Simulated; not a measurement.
# Angle-resolved view of monolayer SiS2, part 3 of 4

Aim: the bands that angle-resolved photoemission would see on monolayer SiS2, and the vacuum level.

DFT, PBEsol, plane-wave PAW, default files, scalar-relativistic.

So far, gap on the k-mesh (eV): step 2 (relaxation) 3.34.

## (3) Layer-resolved bands, DOS and potential (continued)

From the valence-band maximum. Planar mean, electrostatic potential against z:

| z (Å) | planar mean, electrostatic potential (eV) |
| --- | --- |
| 0.0 | 6.57 |
| 0.5 | 6.57 |
| 1.0 | 6.57 |
| 1.5 | 6.57 |
| 2.0 | 6.57 |
| 2.5 | 6.57 |
| 3.0 | 6.57 |
| 3.5 | 6.57 |
| 4.0 | 6.57 |
| 4.5 | 6.56 |
| 5.0 | 6.55 |
| 5.5 | 6.51 |
| 6.0 | 6.28 |
| 6.5 | 5.15 |
| 7.0 | 0.125 |
| 7.5 | -4.73 |
| 8.0 | -6.15 |
| 8.5 | -1.96 |
| 9.0 | 0.507 |
| 9.5 | -1.82 |
| 10.0 | -6.07 |
| 10.5 | -4.84 |
| 11.0 | -0.148 |
| 11.5 | 5.04 |
| 12.0 | 6.26 |
| 12.5 | 6.50 |
| 13.0 | 6.55 |
| 13.5 | 6.56 |
| 14.0 | 6.57 |
| 14.5 | 6.57 |
| 15.0 | 6.57 |
| 15.5 | 6.57 |
| 16.0 | 6.57 |
| 16.5 | 6.57 |
| 17.0 | 6.57 |
| 17.5 | 6.57 |

Shapes are the site's partial DOS without matrix elements, which overweights lines from ligand s bands. Intensity against emission energy less the core level's binding energy, zero at the valence-band maximum; read off at these points; 7 of 10 lines; values in % of the unpolarised maximum:

| emission energy less the core level's binding energy (eV) | S K-beta | S K-beta, E along x | S K-beta, E along y | S K-beta, E along z | S L2,3 | Si K-beta | Si K-beta, E along x |
| --- | --- | --- | --- | --- | --- | --- | --- |
| -15.50 | 0.532 | 0.523 | 0.439 | 0.635 | 2.08 | 2.54 | 3.19 |
| -15.00 | 0.774 | 0.747 | 0.585 | 0.991 | 4.12 | 3.91 | 5.12 |
| -14.50 | 1.31 | 1.24 | 0.900 | 1.79 | 11.6 | 7.00 | 9.64 |
| -14.00 | 2.07 | 1.96 | 1.39 | 2.88 | 26.4 | 12.6 | 18.0 |
| -13.50 | 2.35 | 2.29 | 1.65 | 3.10 | 31.8 | 18.8 | 26.1 |
| -13.00 | 2.13 | 2.22 | 1.65 | 2.50 | 33.4 | 27.4 | 34.9 |
| -12.50 | 2.01 | 2.16 | 1.70 | 2.15 | 54.1 | 44.4 | 52.1 |
| -12.00 | 1.88 | 1.97 | 1.61 | 2.06 | 90.7 | 63.8 | 69.3 |
| -11.50 | 1.60 | 1.63 | 1.38 | 1.79 | 88.1 | 59.2 | 58.5 |
| -11.00 | 1.29 | 1.33 | 1.19 | 1.37 | 35.2 | 31.5 | 29.3 |
| -10.50 | 1.19 | 1.24 | 1.19 | 1.14 | 9.75 | 13.6 | 12.9 |
| -10.00 | 1.29 | 1.35 | 1.37 | 1.15 | 4.12 | 7.22 | 7.11 |
| -9.50 | 1.55 | 1.64 | 1.73 | 1.28 | 2.45 | 4.89 | 4.94 |
| -9.00 | 2.08 | 2.21 | 2.47 | 1.55 | 1.72 | 4.00 | 4.12 |
| -8.50 | 3.27 | 3.50 | 4.25 | 2.06 | 1.44 | 4.03 | 4.23 |
| -8.00 | 5.84 | 6.32 | 8.14 | 3.07 | 1.82 | 5.20 | 5.63 |
| -7.50 | 9.48 | 10.5 | 13.3 | 4.64 | 3.45 | 7.56 | 8.52 |
| -7.00 | 12.6 | 14.2 | 17.0 | 6.61 | 6.05 | 10.3 | 11.8 |
| -6.50 | 14.1 | 16.0 | 17.2 | 9.15 | 7.42 | 12.1 | 13.9 |
| -6.00 | 16.4 | 18.2 | 16.4 | 14.5 | 10.8 | 15.0 | 17.0 |
| -5.50 | 20.5 | 21.9 | 16.9 | 22.6 | 16.7 | 21.5 | 23.2 |
| -5.00 | 24.4 | 25.0 | 19.8 | 28.4 | 12.1 | 36.4 | 37.6 |
| -4.50 | 34.6 | 36.0 | 30.8 | 37.0 | 8.84 | 70.8 | 72.2 |
| -4.00 | 45.7 | 52.3 | 42.5 | 42.2 | 8.52 | 97.5 | 94.4 |
| -3.50 | 49.1 | 61.1 | 46.2 | 40.2 | 5.84 | 94.7 | 82.1 |
| -3.00 | 48.9 | 59.6 | 44.6 | 42.6 | 4.95 | 71.7 | 56.2 |
| -2.50 | 59.5 | 65.9 | 51.5 | 60.9 | 7.51 | 57.6 | 46.3 |
| -2.00 | 80.8 | 78.9 | 66.4 | 97.1 | 8.85 | 51.1 | 43.2 |
| -1.65 | 92.2 | 83.7 | 74.9 | 118 | 7.93 | 42.2 | 37.0 |
| -1.50 | 94.1 | 83.3 | 78.1 | 121 | 6.90 | 37.2 | 33.2 |
| -1.00 | 96.3 | 77.7 | 97.9 | 113 | 3.29 | 22.4 | 20.8 |
| -0.65 | 99.9 | 76.8 | 118 | 106 | 2.30 | 16.9 | 16.0 |
| -0.50 | 98.7 | 75.7 | 120 | 100 | 2.03 | 15.1 | 14.6 |
| 0.00 | 69.5 | 55.9 | 87.8 | 64.6 | 0.945 | 9.01 | 9.24 |
| 0.50 | 29.5 | 24.8 | 36.4 | 27.5 | 0.289 | 4.37 | 4.41 |
| 1.00 | 11.8 | 10.0 | 13.9 | 11.5 | 0.159 | 2.51 | 2.40 |

Broadened DOS, unweighted empty DOS against E, zero at the valence-band maximum; read off at these points:

| E (eV) | broadened DOS, unweighted empty DOS (states/eV/cell) |
| --- | --- |
| -0.95 | 0 |
| -0.75 | 0 |
| -0.45 | 0 |
| -0.25 | 0 |
| -0.05 | 0 |
| 0.25 | 0 |
| 0.45 | 0 |
| 0.65 | 0 |
| 0.95 | 0 |
| 1.15 | 0 |
| 1.35 | 0 |
| 1.65 | 0 |
| 1.85 | 0 |
| 2.05 | 0 |
| 2.35 | 4.3e-5 |
| 2.55 | 0.00137 |
| 2.85 | 0.0711 |
| 3.05 | 0.458 |
| 3.25 | 1.67 |
| 3.55 | 4.84 |
| 3.75 | 7.10 |
| 3.95 | 9.06 |
| 4.05 | 9.42 |
| 4.25 | 8.57 |
| 4.45 | 7.14 |
| 4.65 | 6.49 |
| 4.95 | 8.26 |
| 5.15 | 9.71 |
| 5.35 | 9.57 |
| 5.65 | 9.73 |
| 5.85 | 10.6 |

Recipe: projected DOS times atomic cross section and asymmetry factor (unpolarised light, 90° from the beam), occupied states only, Fermi edge at 300 K, a Lorentzian width of 0.2 eV growing by 0.03 eV per eV of binding energy, and a resolution of 0.35 eV. Each atom is damped by exp[−depth/(λ cos θ)], θ = 0° from the normal, λ from the universal curve. Curves are cut 10 eV under the photon energy, above any shell that the free atom's threshold puts out of reach, or at the lower edge of the window: 10.5 eV at 21.2 eV, 16 eV at 60 eV, 16 eV at 100 eV, 16 eV at 1486.7 eV and 16 eV at 5414.7 eV. Matrix elements of the solid and inelastic losses aren't modelled, nor non-dipole terms, which matter above 3 keV.

How the area divides among the shells (%):

| shell | 21.2 eV | 60 eV | 100 eV | 1486.7 eV | 5414.7 eV |
| --- | --- | --- | --- | --- | --- |
| S 3s | 0.0 | 27.3 | 23.9 | 55.5 | 75.4 |
| S 3p | 97.4 | 56.4 | 63.1 | 32.4 | 12.2 |
| Si 3s | 0.8 | 6.2 | 4.7 | 9.4 | 11.5 |
| Si 3p | 1.8 | 10.2 | 8.3 | 2.7 | 0.9 |

Cross sections used, in Mb an electron:

| shell | 21.2 eV | 60 eV | 100 eV | 1486.7 eV | 5414.7 eV |
| --- | --- | --- | --- | --- | --- |
| S 3s | - | 0.19 | 0.12 | 9.8e-4 | 4.3e-5 |
| S 3p | 1.1 | 0.18 | 0.13 | 2.5e-4 | 3.5e-6 |
| Si 3s | 0.13 | 0.15 | 0.076 | 5.3e-4 | 2.1e-5 |
| Si 3p | 0.15 | 0.13 | 0.070 | 8.8e-5 | 1.1e-6 |

Regions along c: top from 10.3 to 14.5 Å, middle from 8.4 to 9.6 Å. The top region's edge passes close to a layer, so the weights are only a guide.

States with weight above 0.08 nearest the zero at X of the zone, within the window kept, -6.2 to 7.0 eV (levels that the program groups as degenerate share a row):

| E (eV) | weight, total | weight, top | weight, middle |
| --- | --- | --- | --- |
| -3.77 | 2.00 | 0.51 | 0.33 |
| -3.40 | 2.00 | 0.45 | 0.36 |
| -2.73 | 2.00 | 0.53 | 0.37 |
| -1.75 | 2.00 | 0.59 | 0.36 |
| -1.44 | 2.00 | 0.59 | 0.25 |
| -1.34 | 2.00 | 0.55 | 0.25 |
| -0.71 | 2.00 | 0.52 | 0.23 |
| -0.61 | 2.00 | 0.54 | 0.21 |
| -0.20 | 2.00 | 0.58 | 0.19 |
| 3.99 | 2.00 | 0.53 | 0.60 |

States with weight above 0.08 nearest the zero at Γ of the zone, within the window kept, -6.2 to 7.0 eV (levels that the program groups as degenerate share a row):

| E (eV) | weight, total | weight, top | weight, middle |
| --- | --- | --- | --- |
| -1.62 | 1.00 | 0.26 | 0.14 |
| -1.52 | 1.00 | 0.29 | 0.15 |
| -1.46 | 1.00 | 0.31 | 0.16 |
| -0.81 | 1.00 | 0.28 | 0.11 |
| -0.75 | 1.00 | 0.27 | 0.15 |
| -0.73 | 1.00 | 0.29 | 0.09 |
| -0.32 | 1.00 | 0.28 | 0.11 |
| -0.32 | 1.00 | 0.28 | 0.12 |
| -0.27 | 1.00 | 0.27 | 0.10 |
| -0.17 | 1.00 | 0.26 | 0.10 |

States with weight above 0.08 nearest the zero at Y of the zone, within the window kept, -6.2 to 7.0 eV (levels that the program groups as degenerate share a row):

| E (eV) | weight, total | weight, top | weight, middle |
| --- | --- | --- | --- |
| -3.65 | 2.00 | 0.41 | 0.46 |
| -3.09 | 2.00 | 0.49 | 0.37 |
| -2.36 | 2.00 | 0.50 | 0.38 |
| -2.07 | 2.00 | 0.56 | 0.19 |
| -1.58 | 2.00 | 0.60 | 0.32 |
| -1.54 | 2.00 | 0.54 | 0.24 |
| -0.65 | 2.00 | 0.57 | 0.26 |
| -0.25 | 2.00 | 0.55 | 0.21 |
| -0.20 | 2.00 | 0.57 | 0.15 |
| 3.33 | 2.00 | 0.41 | 0.48 |

States with weight above 0.08 nearest the zero at S of the zone, within the window kept, -6.2 to 7.0 eV (levels that the program groups as degenerate share a row):

| E (eV) | weight, total | weight, top | weight, middle |
| --- | --- | --- | --- |
| -3.62 | 2.00 | 0.43 | 0.45 |
| -3.49 | 2.00 | 0.45 | 0.47 |
| -2.30 | 2.00 | 0.51 | 0.28 |
| -2.13 | 2.00 | 0.55 | 0.24 |
| -1.81 | 2.00 | 0.61 | 0.25 |
| -1.19 | 2.00 | 0.57 | 0.32 |
| -0.77 | 2.00 | 0.57 | 0.20 |
| -0.34 | 2.00 | 0.54 | 0.21 |
| -0.01 | 2.00 | 0.56 | 0.18 |
| 4.00 | 2.00 | 0.50 | 0.36 |

The largest force component on a free atom is 0.027 eV/Å, so the atoms are at rest for these settings too.

## (4) Before relaxation

The unrelaxed cell shows how much of the result comes from relaxation.

Input file input.yaml:

```yaml
crystal:
  lattice:
    - [7.94685621, 0.0, 0.0]
    - [0.0, 5.879571175, 0.0]
    - [0.0, 0.0, 18.0191747658]
  atoms:
    - { symbol: S, position: [0.35356499, 0.65409549, 0.583776721] }
    - { symbol: S, position: [0.14643501, 0.15409549, 0.583776721] }
    - { symbol: S, position: [0.89677765, 0.689859403, 0.576555269] }
    - { symbol: S, position: [0.60322235, 0.189859403, 0.576555269] }
    - { symbol: Si, position: [0.13546906, 0.815891063, 0.540318677] }
    - { symbol: Si, position: [0.36453094, 0.315891063, 0.540318677] }
    - { symbol: Si, position: [0.63546906, 0.152711, 0.459681323] }
    - { symbol: Si, position: [0.86453094, 0.652711, 0.459681323] }
    - { symbol: S, position: [0.39677765, 0.27874266, 0.423444731] }
    - { symbol: S, position: [0.10322235, 0.77874266, 0.423444731] }
    - { symbol: S, position: [0.85356499, 0.314506573, 0.416223279] }
    - { symbol: S, position: [0.64643501, 0.814506573, 0.416223279] }
kpoints:
  mp_grid: { grid: [4, 6, 1] }
scf:
  occupations: { method: fermi_dirac, width: 0.02 }
  n_extra_bands: 17
hamiltonian:
  xc: pbesol
  pseudopotentials: { kind: paw }
output:
  forces: true
  write_potential: true
  volumetric_format: []
  efg: { contact_densities: true }
  dos:
    projected: true
    de: 0.05
    e_range: [-30, 12]
    method: { smearing: { sigma: 0.12, scheme: gaussian } }
  eigenstates:
    kpoints:
      - [0.5, 0.0, 0.0]
      - [0.4375, 0.0, 0.0]
      - [0.375, 0.0, 0.0]
      - [0.3125, 0.0, 0.0]
      - [0.25, 0.0, 0.0]
      - [0.1875, 0.0, 0.0]
      # [... 28 more points ...]
      - [0.5, 0.1, 0.0]
      - [0.5, 0.05, 0.0]
    e_range: [-8.0, 6.0]
    unfold:
      supercell_matrix: [[1, 0, 0], [0, 1, 0], [0, 0, 1]]
      layers:
        axis: 3
        edges: [0.194238, 0.428893, 0.466702, 0.533298, 0.571106, 0.805761]
```

On the command line:

```
$ dft run input.yaml --threads 4 --pin off --max-ram 12288MiB --backend cpu --events-out ev --progress --plain --runs-dir out
```

Numbers of over 12 decimals in the logs are rounded to 6 here.

What it wrote:

```text
[...]
Crystal: 12 atoms, lattice volume = 841.930 Å³
Basis set: ecut = 420 eV, 16481 PW (Γ), exchange–correlation on 108×80×250 points (8 copies of the dense FFT grid, shifted against one another)
Bands: 49, of which v1, the nominal top of the filled ones, is band 32 counted from 1 (31 counted from 0)
Symmetry: 4 space group operations
[...]
k-points: 12 of 24
[...]
SCF iter   1: F=—  HF=-9573.015305 eV  |F-HF|=—  |Δ(HF+E_count)|=         —  Δρ=2.13e-3  dr2=5.55e-2  ethr=1.77e-3  ⟨swp⟩=8.8  Hψ=3417  notcnv=0  defer=37
[...]
SCF iter   7: F=-9573.003950 eV  HF=-9573.003950 eV  |F-HF|=3.06e-9  |Δ(HF+E_count)|=   1.67e-7  Δρ=1.01e-6  dr2=1.46e-8  ethr=1.56e-10  ⟨swp⟩=24.8  Hψ=5891  notcnv=0
SCF 1 converged in 7 iterations: F = -9573.003950 eV  dr2 = 1.46e-8
[...]
SCF converged after 7 iterations
Free energy (F): -9573.003950 eV
[...]
Internal energy: -9573.003950 eV  (E = F + TS)
E sigma→0 (E₀):  -9573.003950 eV
Fermi energy:    -1.710391 eV
[...]
--- Forces (eV/Å), atoms counted from 1 ---
  atom   1  S      0.11599582     0.05937274     0.10258547
  atom   2  S     -0.11599582     0.05937274     0.10258547
  atom   3  S     -0.09542540    -0.01396715     0.15743469
  atom   4  S      0.09542540    -0.01396715     0.15743469
  atom   5  Si     0.01026780    -0.03761909    -0.05629257
  atom   6  Si    -0.01026780    -0.03761909    -0.05629257
  atom   7  Si     0.01026780     0.03761909     0.05629257
  atom   8  Si    -0.01026780     0.03761909     0.05629257
  atom   9  S     -0.09542540     0.01396715    -0.15743469
  atom  10  S      0.09542540     0.01396715    -0.15743469
  atom  11  S      0.11599582    -0.05937274    -0.10258547
  atom  12  S     -0.11599582    -0.05937274    -0.10258547
  max |Σ_I F_I| component: 1.39e-17 eV/Å
[...]
atom   1  S  V_zz =   -13.367637   η = 0.7784   by run symmetry: allowed
            electrostatic potential = -1623.085484 V   contact ρ = 19701.641513 e/Å³
  atom   2  S  V_zz =   -13.367637   η = 0.7784   by run symmetry: allowed
            electrostatic potential = -1623.085484 V   contact ρ = 19701.641513 e/Å³
  atom   3  S  V_zz =   -12.615788   η = 0.6878   by run symmetry: allowed
            electrostatic potential = -1623.084684 V   contact ρ = 19702.429319 e/Å³
  atom   4  S  V_zz =   -12.615788   η = 0.6878   by run symmetry: allowed
            electrostatic potential = -1623.084684 V   contact ρ = 19702.429319 e/Å³
  atom   5  Si V_zz =    +0.709096   η = 0.6053   by run symmetry: allowed
            electrostatic potential = -1347.234800 V   contact ρ = 12759.054548 e/Å³
  atom   6  Si V_zz =    +0.709096   η = 0.6053   by run symmetry: allowed
            electrostatic potential = -1347.234800 V   contact ρ = 12759.054548 e/Å³
  atom   7  Si V_zz =    +0.709096   η = 0.6053   by run symmetry: allowed
            electrostatic potential = -1347.234800 V   contact ρ = 12759.054548 e/Å³
  atom   8  Si V_zz =    +0.709096   η = 0.6053   by run symmetry: allowed
            electrostatic potential = -1347.234800 V   contact ρ = 12759.054548 e/Å³
  atom   9  S  V_zz =   -12.615788   η = 0.6878   by run symmetry: allowed
            electrostatic potential = -1623.084684 V   contact ρ = 19702.429319 e/Å³
  atom  10  S  V_zz =   -12.615788   η = 0.6878   by run symmetry: allowed
            electrostatic potential = -1623.084684 V   contact ρ = 19702.429319 e/Å³
  atom  11  S  V_zz =   -13.367637   η = 0.7784   by run symmetry: allowed
            electrostatic potential = -1623.085484 V   contact ρ = 19701.641513 e/Å³
  atom  12  S  V_zz =   -13.367637   η = 0.7784   by run symmetry: allowed
            electrostatic potential = -1623.085484 V   contact ρ = 19701.641513 e/Å³
--- Band table (eV; the first three rows and the last of 12) ---
  k-point 0: bands = [... 28 lower, -3.7422, -3.6961, -3.6892, -3.5670, 0.0848, 0.5036, 0.6567, 0.8243, ... 13 higher]
  k-point 1: bands = [... 28 lower, -3.9378, -3.8178, -3.6700, -3.6655, 0.1176, 0.5095, 0.5241, 0.9232, ... 13 higher]
  k-point 2: bands = [... 28 lower, -3.7895, -3.7879, -3.6699, -3.6154, 0.0410, 0.2054, 0.4340, 0.8488, ... 13 higher]
  k-point 11: bands = [... 28 lower, -3.7248, -3.7248, -3.4096, -3.4096, 0.6391, 0.6391, 0.7331, 0.7331, ... 13 higher]
```

Elapsed: 43 s, on 4 threads of AMD EPYC 7R43, shared host; peak memory 1.9 GiB; 2.8 min of CPU time.

This step gave:

```yaml
free_energy: -9573.0039 eV
fermi_energy: -1.710 eV
gap_on_the_k_mesh: 3.364 eV
share_of_occupied_states_in_no_projected_shell: 0.0163 of the occupied states in the window
ionisation_potential_upper_face: 6.579 eV
upper_vacuum_level_less_the_lowest_empty_level_kohn_sham_affinity: 3.259 eV
ionisation_potential_lower_face: 6.579 eV
gap_on_the_path: 3.320 eV
```

[end of part 3 of 4]

[Logs are printed without paths, hosts, clocks, repeated set-up lines and the standing remarks that a program may print on its own settings, such as how far it seeks lower states.]

[Hosts, paths, dates, database ids (printed as entryN), source tags and the programs' standing remarks are cut or masked in the printed files.]

[Maps of the electrostatic potential energy from the program leave out the sawtooth potential of an applied field or a dipole correction, so their vacuum need not be flat; work functions include it.]
